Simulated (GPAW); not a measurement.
# Near-edge structure at the Se K edge of MgSe (F-43m), part 3 of 3

Aim: the dependence of the Se K near-edge features of MgSe (F-43m) on volume.

GPAW 26.7.0; X-ray absorption from dipole matrix elements to empty bands, plane-wave PAW LDA.

So far. Step 4 (Spectrum with FCH, Se atom 1): The energy difference (zero at 12671 eV) isn't read as a photon energy: for so heavy an absorber the terms left out (the hole's spin, the functional's error) amount to tens of eV or more. Step 6 (Spectrum with FCH, Se atom 1): This run also has another mesh (4×4×4 against 3×3×3), so the 11 % r.m.s. difference can't be laid on the changed setting alone. The highest intensity below 24 eV stays at 5.6 eV.

## (8) Spectrum with FCH, Se atom 1

Shorter bonds are expected to push antibonding states and scattering resonances up, and longer ones down; the cell is scaled to test that.

Changed against the first core-hole run: volume scale from 1 to 0.94.

File xas.py:

```python
import numpy as np
from ase import Atoms
from ase.parallel import parprint, paropen
from gpaw import GPAW, PW, FermiDirac, Mixer, MixerDif, setup_paths
from gpaw.test import gen
setup_paths.insert(0, '.')
gen('Se', name='fch1s', xcname='LDA', corehole=(1, 0, 1), write_xml=True)
from gpaw.mpi import world
world.barrier()

atoms = Atoms('Se4Mg4',
    cell=[[0, 0, 5.81664065],
     [5.81664065, 0, 0],
     [0, 5.81664065, 0]],
    scaled_positions=[[0.75, 0.75, 0.75],
     [0.75, 0.25, 0.25],
     [0.25, 0.25, 0.75],
     [0.25, 0.75, 0.25],
     [0, 0, 0],
     [0, 0.5, 0.5],
     [0.5, 0.5, 0],
     [0.5, 0, 0.5]],
    pbc=True)
atoms.calc = calc = GPAW(legacy_gpaw=True, mode=PW(430, force_complex_dtype=True), xc='LDA', setups={0: 'fch1s'},
    kpts={'size': (3, 3, 3), 'gamma': True}, occupations=FermiDirac(0.02),
    charge=0, mixer=Mixer(0.1, 5, 50), maxiter=150,
    convergence={'density': 0.0001, 'eigenstates': 1e-6}, txt='scf.txt')
energy = atoms.get_potential_energy() + calc.get_reference_energy()
ef = calc.get_fermi_level()
out = dict(energy=energy, fermi=ef, forces=atoms.get_forces().tolist())
parprint(f'all-electron energy {energy:.4f} eV, Fermi level {ef:.4f} eV')
ev = np.array([[calc.get_eigenvalues(k, s) for k in range(len(calc.get_ibz_k_points()))] for s in range(calc.get_number_of_spins())])
out['homo'], out['lumo'], out['counts'] = ev[ev < ef].max(), ev[ev > ef].min(), sorted(set((ev < ef).sum((0, 2)).tolist()))
out['filled'] = (ev[:, 0] < ef).sum(1).tolist()

from ase.units import Ha
from gpaw.xas import dipole_matrix_elements
nb = int(calc.get_number_of_electrons() / 2) + 120
top, nb = nb, nb + 8 + nb // 12
nscf = calc.fixed_density(kpts={'size': (4, 4, 4), 'gamma': True}, nbands=nb,
    convergence={'bands': top, 'eigenstates': 5e-3}, maxiter=60, txt='nscf.txt')
cell = atoms.cell.array
ops = [cell.T @ U.T @ np.linalg.inv(cell.T) for U in nscf.wfs.kd.symmetry.op_scc]
filled = [32]  # bands filled in the ground state, by spin
E = np.arange(-6, 34, 0.1)
fwhm = np.interp(E, [4, 25], [2.33, 3.5])
Y, X, zero, highest = 0, 0, 1e9, 1e9
for spin in range(nscf.get_number_of_spins()):
    wfs = nscf.wfs
    mine = wfs.bd.get_slice()  # this rank's bands
    A = dipole_matrix_elements(wfs.setups[0])
    eps = np.zeros((wfs.kd.nibzkpts, nb))
    d = np.zeros((3, A.shape[1], wfs.kd.nibzkpts, nb), complex)
    for kpt in wfs.kpt_u:
        if kpt.s == spin and 0 in kpt.P_ani:
            eps[kpt.k, mine] = kpt.eps_n * Ha
            d[:, :, kpt.k, mine] = (kpt.weight * wfs.nspins / 2) ** 0.5 * np.inner(A, kpt.P_ani[0])
    world.sum(eps)
    world.sum(d)
    T = np.einsum('amkn,bmkn->abkn', d, d.conj()).real
    T = sum(np.einsum('ai,ijkn,bj->abkn', R, T, R) for R in ops) / len(ops)
    empty = np.ones_like(eps, bool) & (np.arange(nb) >= filled[spin])
    zero, highest = min(zero, eps[empty].min()), min(highest, eps[:, top - 1].min())
    lines = [(eps, T, empty)] if spin == 0 else lines + [(eps, T, empty)]
for eps, T, empty in lines:
    f = np.einsum('aakn->akn', T).reshape(3, -1)
    x = eps.ravel() - zero
    w = np.interp(x, E, fwhm) / 2.35482
    g = np.exp(-0.5 * ((E[:, None] - x) / w) ** 2) / (w * (2 * np.pi) ** 0.5)
    Y = Y + (f * empty.ravel()) @ g.T
    X = X + (f * ~empty.ravel()) @ g.T
out.update(E=E.round(2).tolist(), xas=Y.tolist(), xes=X.tolist(), zero=zero, valid=highest - zero, nk=len(eps), nb=nb)
for i in range(0, len(E), 10):
    parprint(f'{E[i]:7.2f}', *(f'{v:10.3e}' for v in Y[:, i]))
import json
with paropen('out.json', 'w') as f:
    json.dump(out, f)
```

Started as:

```sh
$ OMP_NUM_THREADS=1 mpirun -n 4 gpaw python xas.py
```

Numbers of over 12 decimals in the logs are rounded to 6 here.

The program printed:

```text
Input parameters:
  convergence: {density: 0.0001,
                eigenstates: 1e-06}
  kpts: {gamma: True,
         size: (3, 3, 3)}
  maxiter: 150
  mixer: {backend: pulay,
          beta: 0.1,
          method: separate,
          nmaxold: 5,
          weight: 50}
  mode: {ecut: 430.0,
         force_complex_dtype: True,
         name: pw}
  occupations: {fixmagmom: False,
                name: fermi-dirac,
[...]
*p    :     0.350513
*d    :     0.000000
--------------------------------

Diagonalizing with gridspacing h=0.050

state   all-electron     PAW
-------------------------------
4s:      -1.105925    -1.106630
4p:      -0.649487    -0.650084
*d:                   -0.134651
*f:                   -0.017877
-------------------------------
all-electron energy -273144.9128 eV, Fermi level 3.1908 eV
[...]
32.00  6.402e-08  6.402e-08  6.402e-08
  33.00  6.781e-08  6.781e-08  6.781e-08
[key lines of the parts left out:]
Converged after 13 iterations.
Dipole moment: (0.502046, 0.502046, 0.502046) |e|*Ang
Free energy:    -48.480772
Fermi level: 3.19085
```

It took 51 s on 4 MPI ranks of Arm Neoverse V1, shared host; peak memory 0.29 GiB.

| E (eV) | first run | this run |
| --- | --- | --- |
| -2.0 | 0.00 | 0.00 |
| -1.0 | 0.01 | 0.01 |
| 0.0 | 0.06 | 0.07 |
| 1.0 | 0.27 | 0.28 |
| 2.0 | 0.66 | 0.65 |
| 3.0 | 1.08 | 1.02 |
| 4.0 | 1.39 | 1.33 |
| 5.0 | 1.60 | 1.59 |
| 6.0 | 1.60 | 1.60 |
| 7.0 | 1.18 | 1.28 |
| 8.0 | 0.84 | 0.92 |
| 9.0 | 0.73 | 0.73 |
| 10.0 | 0.73 | 0.68 |
| 11.0 | 0.79 | 0.77 |
| 12.0 | 0.92 | 0.97 |
| 13.0 | 1.09 | 1.09 |
| 14.0 | 1.16 | 1.06 |
| 15.0 | 1.08 | 1.05 |
| 16.0 | 1.00 | 1.09 |
| 17.0 | 1.09 | 1.08 |
| 18.0 | 1.15 | 1.06 |
| 19.0 | 1.03 | 1.09 |
| 20.0 | 0.89 | 1.06 |
| 21.0 | 0.92 | 0.95 |
| 22.0 | 1.05 | 0.91 |
| 23.0 | 1.08 | 0.99 |
| 24.0 | 0.94 | 1.06 |
| 25.0 | 0.78 | 0.99 |
| 26.0 | 0.67 | 0.85 |
| 27.0 | 0.63 | 0.72 |
| 28.0 | 0.64 | 0.65 |
| 29.0 | 0.66 | 0.61 |
| 30.0 | 0.67 | 0.59 |
| 31.0 | 0.68 | 0.63 |

This run also has another mesh (4×4×4 against 3×3×3), so the 9 % r.m.s. difference can't be laid on the changed setting alone. The highest intensity below 24 eV stays at 5.6 eV.

The photon energy of the zero moves by +0.23 eV.

## (9) Supercell without a hole, the energy reference

The cell changes for the next run, so it gets a reference energy of its own.

The cell differs from the one that the last finished run ended in (a 5.817 → 6.054 Å, b 5.817 → 6.054 Å, c 5.817 → 6.054 Å).

File scf.py:

```python
import numpy as np
from ase import Atoms
from ase.parallel import parprint, paropen
from gpaw import GPAW, PW, FermiDirac, Mixer, MixerDif, setup_paths
from gpaw.test import gen
setup_paths.insert(0, '.')
gen('Se', name='nch1s', xcname='LDA', corehole=(1, 0, 0), write_xml=True)
from gpaw.mpi import world
world.barrier()

atoms = Atoms('Se4Mg4',
    cell=[[0, 0, 6.05431349],
     [6.05431349, 0, 0],
     [0, 6.05431349, 0]],
    scaled_positions=[[0.75, 0.75, 0.75],
     [0.75, 0.25, 0.25],
     [0.25, 0.25, 0.75],
     [0.25, 0.75, 0.25],
     [0, 0, 0],
     [0, 0.5, 0.5],
     [0.5, 0.5, 0],
     [0.5, 0, 0.5]],
    pbc=True)
atoms.calc = calc = GPAW(legacy_gpaw=True, mode=PW(430, force_complex_dtype=True), xc='LDA', setups={0: 'nch1s'},
    kpts={'size': (3, 3, 3), 'gamma': True}, occupations=FermiDirac(0.02),
    charge=0, mixer=Mixer(0.1, 5, 50), maxiter=150,
    convergence={'density': 0.0001, 'eigenstates': 1e-6}, txt='scf.txt')
energy = atoms.get_potential_energy() + calc.get_reference_energy()
ef = calc.get_fermi_level()
out = dict(energy=energy, fermi=ef, forces=atoms.get_forces().tolist())
parprint(f'all-electron energy {energy:.4f} eV, Fermi level {ef:.4f} eV')
ev = np.array([[calc.get_eigenvalues(k, s) for k in range(len(calc.get_ibz_k_points()))] for s in range(calc.get_number_of_spins())])
out['homo'], out['lumo'], out['counts'] = ev[ev < ef].max(), ev[ev > ef].min(), sorted(set((ev < ef).sum((0, 2)).tolist()))
out['filled'] = (ev[:, 0] < ef).sum(1).tolist()
import json
with paropen('out.json', 'w') as f:
    json.dump(out, f)
```

Started as:

```sh
$ OMP_NUM_THREADS=1 mpirun -n 4 gpaw python scf.py
```

The program printed:

```text
Input parameters:
  convergence: {density: 0.0001,
                eigenstates: 1e-06}
  kpts: {gamma: True,
         size: (3, 3, 3)}
  maxiter: 150
  mixer: {backend: pulay,
          beta: 0.1,
          method: separate,
          nmaxold: 5,
          weight: 50}
  mode: {ecut: 430.0,
         force_complex_dtype: True,
         name: pw}
  occupations: {fixmagmom: False,
                name: fermi-dirac,
[...]
4s(2) :    -0.642093     1.095786
*s    :     0.357907
4p(4) :    -0.244602     1.027373
*p    :     0.755398
*d    :     0.000000
--------------------------------

Diagonalizing with gridspacing h=0.050

state   all-electron     PAW
-------------------------------
4s:      -0.642093    -0.642657
4p:      -0.244602    -0.244988
*d:                    0.040490
*f:                    0.073581
-------------------------------
all-electron energy -285811.3401 eV, Fermi level 1.9689 eV
[key lines of the parts left out:]
Converged after 12 iterations.
Dipole moment: (0.000051, 0.000051, 0.000051) |e|*Ang
Free energy:    -33.725513
Fermi level: 1.96893
```

Elapsed: 9.1 s, on 4 MPI ranks; peak memory 0.2 GiB.

Reference energy: -285811.340 eV with the cores included.

## (10) Spectrum with FCH, Se atom 1

Shorter bonds are expected to push antibonding states and scattering resonances up, and longer ones down; the cell is scaled to test that.

Changed against the first core-hole run: volume scale from 1 to 1.06.

Edit xas.py of step 8 so:

```diff
@@ -11,5 +11,5 @@
 atoms = Atoms('Se4Mg4',
-    cell=[[0, 0, 5.81664065],
-     [5.81664065, 0, 0],
-     [0, 5.81664065, 0]],
+    cell=[[0, 0, 6.05431349],
+     [6.05431349, 0, 0],
+     [0, 6.05431349, 0]],
     scaled_positions=[[0.75, 0.75, 0.75],
@@ -37,5 +37,5 @@
 from gpaw.xas import dipole_matrix_elements
-nb = int(calc.get_number_of_electrons() / 2) + 120
+nb = int(calc.get_number_of_electrons() / 2) + 135
 top, nb = nb, nb + 8 + nb // 12
-nscf = calc.fixed_density(kpts={'size': (4, 4, 4), 'gamma': True}, nbands=nb,
+nscf = calc.fixed_density(kpts={'size': (3, 3, 3), 'gamma': True}, nbands=nb,
     convergence={'bands': top, 'eigenstates': 5e-3}, maxiter=60, txt='nscf.txt')
```

Started as:

```sh
$ OMP_NUM_THREADS=1 mpirun -n 4 gpaw python xas.py
```

The program printed:

```text
Input parameters:
  convergence: {density: 0.0001,
                eigenstates: 1e-06}
  kpts: {gamma: True,
         size: (3, 3, 3)}
  maxiter: 150
  mixer: {backend: pulay,
          beta: 0.1,
          method: separate,
          nmaxold: 5,
          weight: 50}
  mode: {ecut: 430.0,
         force_complex_dtype: True,
         name: pw}
  occupations: {fixmagmom: False,
                name: fermi-dirac,
[...]
*p    :     0.350513
*d    :     0.000000
--------------------------------

Diagonalizing with gridspacing h=0.050

state   all-electron     PAW
-------------------------------
4s:      -1.105925    -1.106630
4p:      -0.649487    -0.650084
*d:                   -0.134651
*f:                   -0.017877
-------------------------------
all-electron energy -273143.8466 eV, Fermi level 2.1723 eV
[...]
32.00  6.994e-08  6.994e-08  6.994e-08
  33.00  7.349e-08  7.349e-08  7.349e-08
[key lines of the parts left out:]
Converged after 13 iterations.
Dipole moment: (0.528807, 0.528807, 0.528807) |e|*Ang
Free energy:    -47.414500
Fermi level: 2.17229
```

Run time: 33 s. Hardware: 4 MPI ranks; peak memory 0.26 GiB.

| E (eV) | first run | this run |
| --- | --- | --- |
| -2.0 | 0.00 | 0.00 |
| -1.0 | 0.01 | 0.01 |
| 0.0 | 0.06 | 0.06 |
| 1.0 | 0.27 | 0.27 |
| 2.0 | 0.66 | 0.68 |
| 3.0 | 1.08 | 1.14 |
| 4.0 | 1.39 | 1.44 |
| 5.0 | 1.60 | 1.60 |
| 6.0 | 1.60 | 1.55 |
| 7.0 | 1.18 | 1.14 |
| 8.0 | 0.84 | 0.81 |
| 9.0 | 0.73 | 0.71 |
| 10.0 | 0.73 | 0.73 |
| 11.0 | 0.79 | 0.84 |
| 12.0 | 0.92 | 0.99 |
| 13.0 | 1.09 | 1.13 |
| 14.0 | 1.16 | 1.14 |
| 15.0 | 1.08 | 1.04 |
| 16.0 | 1.00 | 1.04 |
| 17.0 | 1.09 | 1.14 |
| 18.0 | 1.15 | 1.10 |
| 19.0 | 1.03 | 0.94 |
| 20.0 | 0.89 | 0.89 |
| 21.0 | 0.92 | 0.99 |
| 22.0 | 1.05 | 1.06 |
| 23.0 | 1.08 | 0.96 |
| 24.0 | 0.94 | 0.80 |
| 25.0 | 0.78 | 0.69 |
| 26.0 | 0.67 | 0.64 |
| 27.0 | 0.63 | 0.64 |
| 28.0 | 0.64 | 0.66 |
| 29.0 | 0.66 | 0.68 |
| 30.0 | 0.67 | 0.69 |
| 31.0 | 0.68 | 0.72 |
| 32.0 | 0.70 | 0.75 |

The scaled spectrum changes by 5 % r.m.s. The highest intensity below 24 eV goes from 5.6 eV (1.65) to 5.4 eV (1.63).

The photon energy of the zero moves by -0.21 eV.

## (11) The volumes side by side

| volume | nearest distance (Å) | shift of the zero (eV) | maximum 1 (eV above own zero) | maximum 2 (eV above own zero) | maximum 3 (eV above own zero) |
| --- | --- | --- | --- | --- | --- |
| 0.91 | 2.492 | +0.35 | 5.6 | 19.6 | 24.4 |
| 0.94 | 2.519 | +0.23 | 5.6 | 19.2 | 24.0 |
| 1 | 2.571 | +0.00 | 5.6 | 17.8 | 22.6 |
| 1.06 | 2.622 | -0.21 | 5.4 | 17.4 | 22.0 |

The curves, each shifted by its zero's change so that they share one photon-energy axis, counted from the zero at V × 1:

| E (eV) | V × 0.91 | V × 0.94 | V × 1 | V × 1.06 |
| --- | --- | --- | --- | --- |
| -2.0 | 0.00 | 0.00 | 0.00 | 0.00 |
| -1.0 | 0.00 | 0.01 | 0.01 | 0.01 |
| 0.0 | 0.04 | 0.05 | 0.06 | 0.09 |
| 1.0 | 0.19 | 0.22 | 0.27 | 0.35 |
| 2.0 | 0.51 | 0.56 | 0.66 | 0.78 |
| 3.0 | 0.88 | 0.94 | 1.08 | 1.22 |
| 4.0 | 1.19 | 1.27 | 1.39 | 1.48 |
| 5.0 | 1.50 | 1.54 | 1.60 | 1.62 |
| 6.0 | 1.65 | 1.63 | 1.60 | 1.48 |
| 7.0 | 1.44 | 1.37 | 1.18 | 1.05 |
| 8.0 | 1.07 | 0.99 | 0.84 | 0.77 |
| 9.0 | 0.81 | 0.76 | 0.73 | 0.70 |
| 10.0 | 0.70 | 0.68 | 0.73 | 0.75 |
| 11.0 | 0.71 | 0.74 | 0.79 | 0.87 |
| 12.0 | 0.87 | 0.93 | 0.92 | 1.02 |
| 13.0 | 1.05 | 1.08 | 1.09 | 1.14 |
| 14.0 | 1.08 | 1.07 | 1.16 | 1.12 |
| 15.0 | 1.04 | 1.04 | 1.08 | 1.03 |
| 16.0 | 1.06 | 1.08 | 1.00 | 1.06 |
| 17.0 | 1.09 | 1.08 | 1.09 | 1.15 |
| 18.0 | 1.07 | 1.06 | 1.15 | 1.07 |
| 19.0 | 1.07 | 1.08 | 1.03 | 0.91 |
| 20.0 | 1.10 | 1.08 | 0.89 | 0.90 |
| 21.0 | 1.03 | 0.98 | 0.92 | 1.01 |
| 22.0 | 0.93 | 0.91 | 1.05 | 1.05 |
| 23.0 | 0.93 | 0.97 | 1.08 | 0.93 |
| 24.0 | 1.04 | 1.05 | 0.94 | 0.77 |
| 25.0 | 1.09 | 1.02 | 0.78 | 0.67 |
| 26.0 | 0.99 | 0.88 | 0.67 | 0.64 |
| 27.0 | 0.83 | 0.75 | 0.63 | 0.64 |
| 28.0 | 0.71 | 0.66 | 0.64 | 0.67 |
| 29.0 | 0.64 | 0.61 | 0.66 | 0.68 |
| 30.0 | 0.60 | 0.59 | 0.67 | 0.70 |

## (12) Results

```yaml
absorber_and_edge: Se K, atom 1 of the ground-state input (counted from 1)
surroundings: 4 Mg at 2.57 Å (tetrahedral, site symmetry -43m)
highest_intensity_below_24_ev: 5.6 eV above the zero, height 1.65
```

In words: From V × 0.91 to V × 1.06 the nearest distance grows by 0.130 Å and the zero moves by -0.56 eV. Above their own zero, the maxima move from 5.6 to 5.4 eV, from 19.6 to 17.4 eV and from 24.4 to 22.0 eV. The meshes differ between volumes, which adds to the changes. The Se K edge of atom 1, with 4 Mg at 2.57 Å (tetrahedral, site symmetry -43m), has its highest intensity of the first 24 eV at 5.6 eV above the zero, 1.7 times the mean level of the first 20 eV (Gaussian full width 2.33 eV up to 4 eV, rising linearly to 3.5 eV at 25 eV). The script folds with a Gaussian, whereas the core hole's own line is a Lorentzian, so the onset is too steep and the first peak too high. The holes are only 5.9 Å apart, so the shape is probably not converged with cell size; no larger cell was run here. The mesh is coarse (0.35 Å⁻¹ between points), so small maxima may be mesh ripples. Lifetime broadening is put in by hand, and intensities beyond about 20 eV depend on it and on the partial waves. The structure is a computed Materials Project entry and may be a hypothetical form.

[Banner, clock and machine lines of the logs are left out without a mark of their own.]

[Logs are printed without paths, hosts, clocks, repeated set-up lines and the standing remarks that a program may print on its own settings, such as how far it seeks lower states.]

[Hosts, paths, dates, database ids (printed as entryN), source tags and the programs' standing remarks are cut or masked in the printed files.]

[Lists of maxima count a maximum above −3 eV only where it reaches 4 % of the highest in the window and stands out from its surroundings by 2 % of it (1.5 % where it reaches 55 %); shoulders and weaker maxima are passed over, and of the rest the first, up to two pre-edge ones and the few strongest are named.]
